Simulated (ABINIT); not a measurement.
**BeSe (F-43m): a self-consistent loop beyond G0W0, cycle by cycle**

How far does self-consistency move the gap of BeSe (F-43m)?

Method: PBE and many-body steps on it, plane waves, in ABINIT 10.8.3.

The database entry behind the starting cell differs from later determinations by our own check (about 1.3 % short), so it need not match the best structure at ambient conditions.

**1. The structure**

Symmetry: F-43m, No. 216, cubic system. Conventional cell: a = 5.070 Å, b = 5.070 Å, c = 5.070 Å, α = 90.00°, β = 90.00°, γ = 90.00°. Nearest to Be lie 4 Se at 2.20 Å. Nearest to Se lie 4 Be at 2.20 Å. Farther neighbours and most contacts between anions are not listed.

The cell and positions come from the Crystallography Open Database and are kept as given unless a step says otherwise.

**2. Empty states on the mesh, 4×4×4 mesh, 48 bands**

This step: ABINIT 10.8.3; DFT, PBE, plane waves, norm-conserving pseudopotentials.

The sums over transitions need many empty states on a uniform mesh; this step solves for them.

Contents of run.abi:

```
acell 3*1.0 Angstrom
rprim 
  0.000000000000 2.535000000000 2.535000000000
  2.535000000000 -0.000000000000 2.535000000000
  2.535000000000 2.535000000000 -0.000000000000
ntypat 2
znucl 4 34
natom 2
typat 1 2
xred 
  0.000000000000 0.000000000000 0.000000000000
  0.250000000000 0.250000000000 0.250000000000
pp_dirpath "pseudos"
pseudos "Be.upf, Se.upf"
ecut 49
ngkpt 4 4 4
nshiftk 1
shiftk 0 0 0
kptopt 1
chksymbreak 0
iscf -2
irdden 1
istwfk *1
nband 48
nbdbuf 4
tolwfr 1e-09
nstep 60
prtvol 0
indata_prefix "in"
outdata_prefix "out"
tmpdata_prefix "tmp"
```

Started as:

```console
OMP_NUM_THREADS=1 mpirun -n 4 abinit run.abi > log
```

Numbers of over 12 decimals in the logs are rounded to 6 here.

The log of the run:

```text
.Version 10.8.3 of ABINIT. v10.8.2 released Aug 2026.

 Symmetries : space group F-4 3 m (#216); Bravais cF (face-center cubic)
[... echo of the input left out ...]
== DATASET  1 ==================================================================
-   mpi_nproc: 4, omp_nthreads: 1 (-1 if OMP is not activated)

--- !DatasetInfo
iteration_state: {dtset: 1, }
dimensions: {natom: 2, nkpt: 8, mband: 48, nsppol: 1, nspinor: 1, nspden: 1, mpw: 3647, }
cutoff_energies: {ecut:  49.0, pawecutdg:  -1.0, }
[...]
1.47418    1.47418    1.47748    1.47748    1.84288    1.87792    1.87792    1.87792
   1.99898    1.99898    1.99898    2.04615    2.04616    2.07445    2.07445    2.07462
 prteigrs : prtvol=0 or 1, do not print more k-points.

== END DATASET(S) ==============================================================
================================================================================

 -outvars: echo values of variables after computation  --------
            nband          48
             nkpt           8
          spgroup         216
 [... the other variables as echoed above ...]

 Calculation completed.
```

It took 12 s on 4 MPI ranks of Intel Xeon Platinum 8259CL at 2.50GHz (Skylake/Cascade Lake), shared host; peak memory 0.32 GiB; 47 s of CPU time.

Numbers from this step:

```
gap                                                           : 2.536 eV
k of the valence top                                          : 0, 0, 0
k of the conduction bottom                                    : 0.5, 0.5, 0
least direct gap                                              : 4.698 eV
k points computed                                             : 8
lowest point of the top converged band, above the valence top : 44.70 eV
```

On this mesh the gap is 2.536 eV.

The density comes from a self-consistent run that is not shown.

**3. Screening, 4×4×4 mesh, 44 bands, screening to 106.1 eV**

The RPA dielectric matrix is built and inverted for each q.

This step: RPA screening on PBE, plane waves, norm-conserving pseudopotentials.

run.abi, as its differences from that of step 2:

```diff
@@ -20,10 +20,11 @@
 chksymbreak 0
-iscf -2
-irdden 1
 istwfk *1
-nband 48
-nbdbuf 4
-tolwfr 1e-09
-nstep 60
-prtvol 0
+occopt 1
+irdwfk 1
+optdriver 3
+nband 44
+ecuteps 3.9
+inclvkb 2
+awtr 1
+symchi 1
 indata_prefix "in"
```

The log of the run:

```text
.Version 10.8.3 of ABINIT. v10.8.2 released Aug 2026.

 Symmetries : space group F-4 3 m (#216); Bravais cF (face-center cubic)
[... echo of the input left out ...]
== DATASET  1 ==================================================================
-   mpi_nproc: 4, omp_nthreads: 1 (-1 if OMP is not activated)

--- !DatasetInfo
iteration_state: {dtset: 1, }
dimensions: {natom: 2, nkpt: 8, mband: 44, nsppol: 1, nspinor: 1, nspden: 1, mpw: 3647, }
cutoff_energies: {ecut:  49.0, pawecutdg:  -1.0, }
electrons: {nelect:   2.80000000E+01, charge:   0.00000000E+00, occopt:   1.00000000E+00, tsmear:   1.00000000E-02, }

 SCREENING: Calculation of the susceptibility and dielectric matrices

 Based on a program developped by R.W. Godby, V. Olevano, G. Onida, and L. Reining.
 Incorporated in ABINIT by V. Olevano, G.-M. Rignanese, and M. Torrent.
.Using double precision arithmetic ; gwpc =  8

[... cell and pseudopotentials left out ...]
--------------------------------------------------------------------------------

 ==== K-mesh for the wavefunctions ====
 Number of points in the irreducible wedge :     8
[... list of points left out ...]
 Together with 24 symmetry operations and time-reversal symmetry
 yields    64 points in the full Brillouin Zone.

 ==== Q-mesh for the screening function ====
 Number of points in the irreducible wedge :     8
[... list of points left out ...]
 Together with 24 symmetry operations and time-reversal symmetry
 yields    64 points in the full Brillouin Zone.

 setmesh: FFT mesh size selected  =    27x   27x   27
          total number of points  =        19683

 vcoul_init : cutoff-mode = AUXILIARY_FUNCTION
 q-points for optical limit:   1
     1)      0.000010    0.000020    0.000030

- screening: taking advantage of time-reversal symmetry
- Maximum band index for partially occupied states nbvw = 14
- Remaining bands to be divided among processors   nbcw = 30
- Number of bands treated by each node ~7

 Number of electrons calculated from density =   28.0000; Expected =   28.0000
 average of density, n =  0.127350
 r_s =    1.2330
 omega_plasma =   34.4234 [eV]

 calculating chi0 at frequencies [eV] :
  1    0.000000E+00    0.000000E+00
  2    0.000000E+00    3.442345E+01

--------------------------------------------------------------------------------
  q-point number  1        q = ( 0.000000, 0.000000, 0.000000) [r.l.u.]
--------------------------------------------------------------------------------
[... chi0 elements left out ...]
 For q-point:  0.000010 0.000020 0.000030
  dielectric constant =   6.9439
  dielectric constant without local fields =   7.9425

  Average fulfillment of the sum rule on Im[epsilon] for q-point    1 :     27.56  [%]
[... wings left out ...]
  q-point number  2        q = ( 0.250000, 0.000000, 0.000000) [r.l.u.]
--------------------------------------------------------------------------------
[... chi0 elements left out ...]
  Average fulfillment of the sum rule on Im[epsilon] for q-point    2 :     34.37  [%]

 [... 6 further q-points ...]
```

Wall time 12 s (4 MPI ranks); peak memory 0.59 GiB; 49 s of CPU time.

Numbers from this step:

```yaml
eps_infinity_with_local_fields_on_this_mesh_along_the_program_s_q_direction: 6.944
the_same_without_local_fields: 7.942
plasma_frequency: 34.42 eV
plane_waves_in_the_screening_matrix: 65
```

Local fields lower ε∞ by 13 %. On a Γ-centred mesh this coarse the value itself is usually too large, while a short band sum pulls it down.

**4. G0W0**

The self-energy is evaluated for the states that the input lists, and the levels follow from it, in one-shot runs by the linearised quasiparticle equation.

This step: G0W0 on PBE, plane waves, norm-conserving pseudopotentials.

run.abi, as its differences from that of step 3:

```diff
@@ -23,8 +23,17 @@
 irdwfk 1
-optdriver 3
+optdriver 4
 nband 44
+gwcalctyp 0
+ecutsigx 49
+symsigma 1
+nkptgw 2
+kptgw 
+  0.0000000000 0.0000000000 0.0000000000
+  0.5000000000 0.5000000000 0.0000000000
+bdgw 
+  12 18
+  13 16
 ecuteps 3.9
-inclvkb 2
-awtr 1
-symchi 1
+irdscr 1
+ppmodel 1
 indata_prefix "in"
```

The log of the run:

```text
.Version 10.8.3 of ABINIT. v10.8.2 released Aug 2026.

 Symmetries : space group F-4 3 m (#216); Bravais cF (face-center cubic)
[... echo of the input left out ...]
== DATASET  1 ==================================================================
-   mpi_nproc: 4, omp_nthreads: 1 (-1 if OMP is not activated)

--- !DatasetInfo
iteration_state: {dtset: 1, }
dimensions: {natom: 2, nkpt: 8, mband: 44, nsppol: 1, nspinor: 1, nspden: 1, mpw: 3647, }
cutoff_energies: {ecut:  49.0, pawecutdg:  -1.0, }
electrons: {nelect:   2.80000000E+01, charge:   0.00000000E+00, occopt:   1.00000000E+00, tsmear:   1.00000000E-02, }

 SIGMA: Calculation of the GW corrections

 Based on a program developped by R.W. Godby, V. Olevano, G. Onida, and L. Reining.
 Incorporated in ABINIT by V. Olevano, G.-M. Rignanese, and M. Torrent.
.Using double precision arithmetic ; gwpc =  8

[... cell and pseudopotentials left out ...]
--------------------------------------------------------------------------------

 ==== K-mesh for the wavefunctions ====
 Number of points in the irreducible wedge :     8
[... list of points left out ...]
 Together with 24 symmetry operations and time-reversal symmetry
 yields    64 points in the full Brillouin Zone.

 ==== Q-mesh for screening function ====
 Number of points in the irreducible wedge :     8
[... list of points left out ...]
 Together with 24 symmetry operations and time-reversal symmetry
 yields    64 points in the full Brillouin Zone.

 vcoul_init : cutoff-mode = AUXILIARY_FUNCTION
 q-points for optical limit:   1
     1)      0.000010    0.000020    0.000030
 setmesh: FFT mesh size selected  =    45x   45x   45
          total number of points  =        91125

 Number of electrons calculated from density =   28.0000; Expected =   28.0000
 average of density, n =  0.127350
 r_s =    1.2330
 omega_plasma =   34.4234 [eV]

 === KS Band Gaps ===
  >>>> For spin  1
   Minimum direct gap =   4.6979 [eV], located at k-point      :   0.0000  0.0000  0.0000
   Fundamental gap    =   2.5357 [eV], Top of valence bands at :   0.0000  0.0000  0.0000
                                       Bottom of conduction at :   0.5000  0.5000  0.0000
 SIGMA fundamental parameters:
 PLASMON POLE MODEL  1
 number of plane-waves for SigmaX                 3647
 number of plane-waves for SigmaC and W             65
 number of plane-waves for wavefunctions          3647
 number of bands                                    44
 number of independent spin polarizations            1
 number of spinorial components                      1
 number of k-points in IBZ                           8
 number of q-points in IBZ                           8
 number of symmetry operations                      24
 number of k-points in BZ                           64
 number of q-points in BZ                           64
 number of frequencies for dSigma/dE                 9
 frequency step for dSigma/dE [eV]                0.25
 number of omega for Sigma on real axis              0
 max omega for Sigma on real axis  [eV]           0.00
 zcut for avoiding poles [eV]                     0.10

 EPSILON^-1 parameters (SCR file):
 dimension of the eps^-1 matrix on file             65
 dimension of the eps^-1 matrix used                65
 number of plane-waves for wavefunctions          3647
 number of bands                                    44
 number of q-points in IBZ                           8
 number of frequencies                               2
 number of real frequencies                          1
 number of imag frequencies                          1

 matrix elements of self-energy operator (all in [eV])

 Perturbative Calculation

--- !SelfEnergy_ee
iteration_state: {dtset: 1, }
kpoint     : [   0.000,    0.000,    0.000, ]
spin       : 1
KS_gap     :    4.698
QP_gap     :    5.793
Delta_QP_KS:    1.095
data: !SigmaeeData |
     Band     E0 <VxcDFT>   SigX SigC(E0)      Z dSigC/dE  Sig(E)    E-E0       E
       12   5.164 -14.912 -17.338   1.993   0.815  -0.228 -15.265  -0.353   4.811
       13   5.164 -14.912 -17.338   1.993   0.815  -0.228 -15.265  -0.353   4.811
       14   5.164 -14.912 -17.338   1.993   0.815  -0.228 -15.265  -0.353   4.811
       15   9.862 -12.620  -7.711  -4.006   0.822  -0.216 -11.878   0.742  10.604
       16  10.184 -11.073  -5.992  -3.966   0.818  -0.223 -10.161   0.912  11.096
       17  10.185 -11.073  -5.992  -3.966   0.818  -0.223 -10.161   0.912  11.096
       18  10.185 -11.073  -5.992  -3.966   0.818  -0.223 -10.161   0.912  11.096

--- !SelfEnergy_ee
iteration_state: {dtset: 1, }
kpoint     : [   0.500,    0.500,    0.000, ]
spin       : 1
KS_gap     :    5.348
QP_gap     :    6.466
Delta_QP_KS:    1.119
data: !SigmaeeData |
     Band     E0 <VxcDFT>   SigX SigC(E0)      Z dSigC/dE  Sig(E)    E-E0       E
       13   2.353 -13.198 -16.583   2.538   0.801  -0.249 -13.876  -0.678   1.674
       14   2.353 -13.198 -16.583   2.538   0.801  -0.249 -13.876  -0.678   1.674
       15   7.700  -9.561  -5.427  -3.604   0.830  -0.204  -9.120   0.441   8.141
       16   9.360 -10.469  -5.937  -3.735   0.824  -0.213  -9.812   0.657  10.017

== END DATASET(S) ==============================================================
================================================================================

 -outvars: echo values of variables after computation  --------
           etotal      0.0000000000E+00
            nband          44
             nkpt           8
          spgroup         216
 [... the other variables as echoed above ...]

 Calculation completed.
```

The job ended after 4.9 s (4 MPI ranks; peak memory 0.63 GiB; 19 s of CPU time).

Numbers from this step:

- G0W0 gap on the points computed: 3.33 eV
- starting gap on the mesh: 2.536 eV
- k of the valence top: 0, 0, 0
- k of the conduction bottom: 0.5, 0.5, 0
- Z at the valence top: 0.815
- Z at the conduction bottom: 0.83
- least direct G0W0 gap on the computed points: 5.793 eV

The gap on the mesh goes from 2.54 eV to 3.33 eV, a correction of +0.79 eV.

**5. evGW0, cycle 1**

This step: evGW0 on PBE, plane waves, norm-conserving pseudopotentials.

run.abi, as its differences from that of step 4:

```diff
@@ -25,12 +25,24 @@
 nband 44
-gwcalctyp 0
+gwcalctyp 10
 ecutsigx 49
 symsigma 1
-nkptgw 2
+nkptgw 8
 kptgw 
   0.0000000000 0.0000000000 0.0000000000
+  0.2500000000 0.0000000000 0.0000000000
+  0.5000000000 0.0000000000 0.0000000000
+  0.2500000000 0.2500000000 0.0000000000
+  0.5000000000 0.2500000000 0.0000000000
+  -0.2500000000 0.2500000000 0.0000000000
   0.5000000000 0.5000000000 0.0000000000
+  -0.2500000000 0.5000000000 0.2500000000
 bdgw 
   12 18
-  13 16
+  12 18
+  12 18
+  12 18
+  12 18
+  12 18
+  12 18
+  12 18
 ecuteps 3.9
```

The log of the run:

```text
.Version 10.8.3 of ABINIT. v10.8.2 released Aug 2026.

 Symmetries : space group F-4 3 m (#216); Bravais cF (face-center cubic)
[... echo of the input left out ...]
== DATASET  1 ==================================================================
-   mpi_nproc: 4, omp_nthreads: 1 (-1 if OMP is not activated)

--- !DatasetInfo
iteration_state: {dtset: 1, }
dimensions: {natom: 2, nkpt: 8, mband: 44, nsppol: 1, nspinor: 1, nspden: 1, mpw: 3647, }
cutoff_energies: {ecut:  49.0, pawecutdg:  -1.0, }
electrons: {nelect:   2.80000000E+01, charge:   0.00000000E+00, occopt:   1.00000000E+00, tsmear:   1.00000000E-02, }

 SIGMA: Calculation of the GW corrections

 Based on a program developped by R.W. Godby, V. Olevano, G. Onida, and L. Reining.
 Incorporated in ABINIT by V. Olevano, G.-M. Rignanese, and M. Torrent.
.Using double precision arithmetic ; gwpc =  8

[... cell and pseudopotentials left out ...]
--------------------------------------------------------------------------------

 ==== K-mesh for the wavefunctions ====
 Number of points in the irreducible wedge :     8
[... list of points left out ...]
 Together with 24 symmetry operations and time-reversal symmetry
 yields    64 points in the full Brillouin Zone.

 ==== Q-mesh for screening function ====
 Number of points in the irreducible wedge :     8
[... list of points left out ...]
 Together with 24 symmetry operations and time-reversal symmetry
 yields    64 points in the full Brillouin Zone.

 vcoul_init : cutoff-mode = AUXILIARY_FUNCTION
 q-points for optical limit:   1
     1)      0.000010    0.000020    0.000030
 setmesh: FFT mesh size selected  =    45x   45x   45
          total number of points  =        91125

 Number of electrons calculated from density =   28.0000; Expected =   28.0000
[...]
spin       : 1
KS_gap     :    5.348
QP_gap     :    6.466
Delta_QP_KS:    1.119
data: !SigmaeeData |
     Band     E_DFT   <VxcDFT>   E(N-1)  <Hhartree>   SigX  SigC[E(N-1)]    Z     dSigC/dE  Sig[E(N)]  DeltaE  E(N)_pert E(N)_diago
[...]
--- !SelfEnergy_ee
iteration_state: {dtset: 1, }
kpoint     : [  -0.250,    0.500,    0.250, ]
spin       : 1
KS_gap     :    9.701
QP_gap     :   11.117
Delta_QP_KS:    1.416
data: !SigmaeeData |
     Band     E_DFT   <VxcDFT>   E(N-1)  <Hhartree>   SigX  SigC[E(N-1)]    Z     dSigC/dE  Sig[E(N)]  DeltaE  E(N)_pert E(N)_diago
[...]
17    12.563   -10.271    12.563    22.834    -5.005    -4.287     0.819    -0.221    -9.469     0.802    13.365    13.578
       18    13.458   -13.047    13.458    26.505    -7.136    -4.480     0.803    -0.246   -11.898     1.149    14.607    14.889

 New Fermi energy :        2.381713E-01 Ha ,    6.480971E+00 eV

 === QP Band Gaps ===
  >>>> For spin  1
   Minimum direct gap =   6.0337 [eV], located at k-point      :   0.0000  0.0000  0.0000
   Fundamental gap    =   3.4997 [eV], Top of valence bands at :   0.0000  0.0000  0.0000
                                       Bottom of conduction at :   0.5000  0.5000  0.0000

 writing QP data on file : out_QPS

 Convergence of QP corrections
 >>>>> For spin  1 <<<<<
.  kptgw no:  1; Maximum DeltaE = ( -13.191  -0.000) for band index:  5
.  kptgw no:  2; Maximum DeltaE = (  -0.353  -0.000) for band index:  7
.  kptgw no:  3; Maximum DeltaE = (   0.742  -0.000) for band index:  1
[...]
.  kptgw no:  7; Maximum DeltaE = (  -0.487   0.000) for band index:  7
.  kptgw no:  8; Maximum DeltaE = (  -0.678   0.000) for band index:  7

== END DATASET(S) ==============================================================
================================================================================

 -outvars: echo values of variables after computation  --------
           etotal      0.0000000000E+00
            nband          44
             nkpt           8
          spgroup         216
 [... the other variables as echoed above ...]

 Calculation completed.
```

Wall time 21 s (4 MPI ranks); peak memory 0.97 GiB; 85 s of CPU time.

This step gave:

```yaml
quasiparticle_gap_on_the_mesh: 3.5 eV
gap_of_the_density_functional_on_the_mesh: 2.536 eV
k_of_the_valence_top: 0, 0, 0
k_of_the_conduction_bottom: 0.5, 0.5, 0
z_at_the_valence_top: 0.815
z_at_the_conduction_bottom: 0.83
least_direct_quasiparticle_gap_on_the_computed_points: 6.034 eV
```

Against G0W0 in ABINIT (4×4×4 mesh, 44 bands, screening to 106.1 eV, Godby-Needs plasmon pole), the gap moves by +0.170 eV. This first cycle still uses the starting levels; it takes the full correction, at all points of the mesh, and its linearised value is 3.330 eV.

**6. evGW0, cycle 2**

The corrected levels of the last cycle go back in.

run.abi, as its differences from that of step 5:

```diff
@@ -50,2 +50,3 @@
 ppmodel 1
+irdqps 1
 indata_prefix "in"
```

The log of the run:

```text
.Version 10.8.3 of ABINIT. v10.8.2 released Aug 2026.

 Symmetries : space group F-4 3 m (#216); Bravais cF (face-center cubic)
[... echo of the input left out ...]
== DATASET  1 ==================================================================
-   mpi_nproc: 4, omp_nthreads: 1 (-1 if OMP is not activated)

--- !DatasetInfo
iteration_state: {dtset: 1, }
dimensions: {natom: 2, nkpt: 8, mband: 44, nsppol: 1, nspinor: 1, nspden: 1, mpw: 3647, }
cutoff_energies: {ecut:  49.0, pawecutdg:  -1.0, }
[...]
.  kptgw no:  6; Maximum DeltaE = (   0.054   0.000) for band index:  7
.  kptgw no:  7; Maximum DeltaE = (   0.073   0.000) for band index:  6
.  kptgw no:  8; Maximum DeltaE = (   0.065  -0.000) for band index:  7

== END DATASET(S) ==============================================================
================================================================================

 -outvars: echo values of variables after computation  --------
           etotal      0.0000000000E+00
            nband          44
             nkpt           8
          spgroup         216
 [... the other variables as echoed above ...]

 Calculation completed.
```

It took 19 s on 4 MPI ranks; peak memory 0.97 GiB.

Numbers from this step:

```
quasiparticle gap on the mesh                         : 3.449 eV
gap of the density functional on the mesh             : 2.536 eV
k of the valence top                                  : 0, 0, 0
k of the conduction bottom                            : 0.5, 0.5, 0
least direct quasiparticle gap on the computed points : 5.946 eV
```

Against the cycle before, the gap moves by −0.051 eV.

(Continued in part 2 of 3.)

[Paths, hosts, dates, memory and timing lines, banners, echoed tables and standing remarks are left out of the program output.]

[Logs are printed without paths, hosts, clocks, repeated set-up lines and the standing remarks that a program may print on its own settings, such as how far it seeks lower states.]

[Runs of the session that timed out or met a known fault of the program may be left out.]

[Hosts, paths, dates, database ids (printed as entryN), source tags and the programs' standing remarks are cut or masked in the printed files.]

[G0W0 gaps are taken among the corrected bands and points alone; a level outside them can change the order at an edge.]

[Where the unnamed code stands beside ABINIT at settings called matched, ABINIT's density can come from a denser mesh and the files from another edition; pairs whose starting gaps differed by over 0.03 eV were left out, so agreement reads better than it is.]
